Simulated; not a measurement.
# Formation energy and levels of the substitutional impurity Te_C in SiC (P6_3mc), part 2 of 2

Wanted: the transition levels of a substitutional impurity in SiC (P6_3mc), from a cell of 108 host atoms with 1 C taken out and 1 Te put in.

Place-levels on r2SCAN runs: charge-transition levels and formation energies with image-charge correction and potential alignment at the atomic sites; PAW set soft_1.

So far. Step 3 (place-levels, r2SCAN): Under r2SCAN the gap is 2.37 eV, (+2/+1) 1.74, (+1/0) 2.13, (0/−1) 2.61 (outside the gap) (with band filling) eV.

### Step 5. Levels against the band edges, PBEsol

Level of this step: place-levels on PBEsol runs: charge-transition levels and formation energies with image-charge correction and potential alignment at the atomic sites; PAW set soft_1.

PBEsol on the same structure is run to see how far the result rests on the functional, though not on the errors that semilocal functionals share.

qm1_M1.pbesol/input.yaml

```yaml
crystal:
  checkpoint: "../qm1_M1.relax.run"
  host: checkpoint
total_charge: -1
basis:
  ecutwfc: 420
  xc_grid: 2
hamiltonian:
  xc: pbesol
  pseudopotentials: { kind: paw, paw: { folder: soft_1 }, xc_functional: pbe }
kpoints:
  mp_grid: { grid: [2, 2, 2], shift: [0.5, 0.5, 0.5] }
magnetization:
  spin_polarized: true
  initial_magnetization: 1
  spin_locking: { lock_magnetization: hard }
scf:
  occupations: { method: fermi_dirac, width: 0.01 }
  max_iter: 80
output:
  forces: true
  eigenvalues: true
  charged_corrections:
    epsilon: [7.09, 7.09, 7.35]
    static_epsilon: [10.43, 10.43, 10.95]
    defect_position: [0.666667, 0.666667, 0.374367]
checkpoint:
  write: "../qm1_M1.pbesol.run"
  compress: false
  write_wavefunctions: false
  write_every: 100000
```

It took 6.5 min on 4 threads of Arm Neoverse V1, shared host; peak memory 7 GiB.

levels.pbesol.yaml

```yaml
host:
  run: host.pbesol.run
  levels_from: { run: edges.pbesol.run }
states: [qm1_M1.pbesol.run, q0.pbesol.run, qp1_M1.pbesol.run, qp2.pbesol.run, q0_M2.pbesol.run]
geometry_from:
  qm1_M1.pbesol.run: qm1_M1.relax.run
  q0.pbesol.run: q0.relax.run
  qp1_M1.pbesol.run: qp1_M1.relax.run
  qp2.pbesol.run: qp2.relax.run
  q0_M2.pbesol.run: q0_M2.relax.run
  host.pbesol.run: host.relax.run
chemical_potentials:
  C:
    energy: -246.668769
    dataset: "<sha256 of the dataset>"
  Te:
    energy: -6901.600714
    dataset: <sha256 of the dataset>
```

Started as:

```sh
$ dft place-levels levels.pbesol.yaml -- --threads 4 --pin off --max-ram 15073MiB
```

Numbers of over 12 decimals in the logs are rounded to 6 here.

Log:

```text
(+2/+1) 1.487 eV above the valence edge, 0.412 eV under the conduction edge
(+1/0) 1.754 eV above the valence edge, 0.145 eV under the conduction edge
[...]
formation energy of charge +2: +4.627 eV with the Fermi level at the valence edge
formation energy of charge +1: +6.114 eV with the Fermi level at the valence edge
formation energy of charge 0: +7.867 eV with the Fermi level at the valence edge
formation energy of charge -1: +9.840 eV with the Fermi level at the valence edge
  edges by pbesol of host.levels_from (edges.pbesol.run), its mesh sampled to repeats of 30.22 Å (the valence edge +0.076 eV and the conduction edge -0.222 eV from those of the host's own run), gap 1.899 eV; the host is sampled to repeats of 18.47 Å
[... the lines on each state left out ...]
```

Wall time 0.46 s (4 threads).

Under PBEsol the gap is 1.90 eV, (+2/+1) 1.49, (+1/0) 1.75, (0/−1) 1.97 (outside the gap) (with band filling) eV.

### Step 6. A changed set-up

A choice is tested by changing it alone.

levels.try0.yaml is levels.point.yaml with these lines changed:

```diff
-epsilon: [7.09, 7.09, 7.35]
-static_epsilon: [10.43, 10.43, 10.95]
+epsilon: 500.0
+static_epsilon: 500.0
```

Started as:

```sh
$ dft place-levels levels.try0.yaml -- --threads 4 --pin off --max-ram 15073MiB
```

Log:

```text
(+2/+1) 2.002 eV above the valence edge, 0.366 eV under the conduction edge
(+1/0) 2.217 eV above the valence edge, 0.151 eV under the conduction edge
[...]
formation energy of charge +2: +4.844 eV with the Fermi level at the valence edge
formation energy of charge +1: +6.846 eV with the Fermi level at the valence edge
formation energy of charge 0: +9.063 eV with the Fermi level at the valence edge
formation energy of charge -1: +11.672 eV with the Fermi level at the valence edge
vertical -1 to 0: no energy, since no alignment is typed
vertical +1 to 0: no energy, since no alignment is typed
vertical +2 to 0: no energy, since no alignment is typed
  edges by r2scan, gap 2.368 eV; the host is sampled to repeats of 18.47 Å
[... the lines on each state left out ...]
```

Wall time 0.68 s (4 threads of Arm Neoverse V1, shared host).

The change: a very large dielectric constant, which removes the point-charge term and changes the alignment.

Levels in eV above the valence top; the changed ones are not the defect's:

|  | gap (eV) | (+2/+1) | (+1/0) | (0/−1) |
| --- | --- | --- | --- | --- |
| changed | 2.37 | 2.00 | 2.22 | 2.61 |
| as set up | 2.37 | 1.74 | 2.13 | 2.61 |

The largest shift is 0.26 eV, band-filling terms included.

### Step 7. Side by side

Levels between neighbouring charges, in eV above each run's own valence top:

|  | gap (eV) | (+2/+1) | (+1/0) | (0/−1) | CPU time a state at this stage (restarts are quicker than cold starts) |
| --- | --- | --- | --- | --- | --- |
| r2SCAN, 2×2×2 shifted mesh | 2.37 | 1.74 | 2.13 | 2.61 | 29 min |
| PBEsol on r2SCAN structures, 2×2×2 shifted mesh | 1.90 | 1.49 | 1.75 | 1.97 | 16 min |

### Step 8. Outcome

| Quantity | Value |
| --- | --- |
| gap of the host | 2.37 eV (r2SCAN) |
| level (plus 2/plus 1) | 1.74 eV above the valence top |
| level (plus 1/0) | 2.13 eV above the valence top |
| level (0/minus 1) | 2.61 eV above the valence top, past the conduction bottom (2.76 eV above the valence top without the band-filling term) |
| lowest of the charges placed, just above the valence top (0.02 eV) | +2 |
| lowest of the charges placed, just below the conduction bottom (0.02 eV) | 0 |
| lowest formation energy at mid-gap of the charges run, C-rich | 7.56 eV |
| lowest formation energy at mid-gap of the charges run, Si-rich | 6.85 eV |

Of the charges placed (−1, 0, +1 and +2), the lowest changes at 1.74 eV (+2/+1) and 2.13 eV (+1/0) above the valence top, in a gap of 2.37 eV. (+2/+1) and (+1/0) lie nearer to a band edge than the share of the finite-size correction in them (0.74 and 0.47 eV), and that correction holds for a localised charge alone. Charges above +2 were not placed, so these runs say nothing of levels that involve them. States placed: +2 at 0 μB; +1 at 1 μB; 0 at 0 μB and 2 μB; −1 at 1 μB. Other spin states or structures, where not listed, weren't placed. The program finds carriers beyond a band edge of the host and adds a band-filling term at charge −1 (-0.15 eV); steps to such a charge show no bound level, and a defect level inside a band would be read the same way. Te is taken at its element; compounds, which aren't counted here, bound the chemical potentials and would shift these formation energies. Going from one point at (¼, ¼, ¼) to a 2×2×2 shifted mesh moves the levels that carry no band-filling term by up to 0.05 eV and formation energies against the elements by up to 0.17 eV; band-filling terms, which differ between samplings, are in these energies. Limits: r2SCAN makes the gap too small and tends to spread out bound carriers; spin–orbit coupling, which can matter with heavy atoms, is left out; force components of up to 0.35 eV/Å remain in a run at the final settings.

Comparison with the measured values:

| quantity | measured | PBEsol | r2SCAN |
| --- | --- | --- | --- |
| band gap (least gap of the host) (eV) | 3.03 | 1.90 (-1.13 eV) | 2.37 (-0.66 eV) |

Measured values from arxiv:1806.04908 (2018).

**Verdict.** For the band gap, of the levels listed nearest comes r2SCAN (-0.66 eV, a clear miss) and farthest PBEsol (-1.13 eV, a clear miss). Local and semilocal functionals usually give gaps below the measured ones. Zero-point and thermal motion shift the measured gap.

[Logs are printed without paths, hosts, clocks, repeated set-up lines and the standing remarks that a program may print on its own settings, such as how far it seeks lower states.]

[Hosts, paths, dates, database ids (printed as entryN), source tags and the programs' standing remarks are cut or masked in the printed files.]

[Where a table of states has a column of steps, it counts the stored structures, which are thinned; the runs took as many ionic steps or more.]

[A defect's name tells the site on which it was built; relaxed atoms can leave that site.]

[For some hosts the program warned that the k-mesh of the response run may be too coarse for force constants and the static dielectric constant; such warnings are not shown here.]
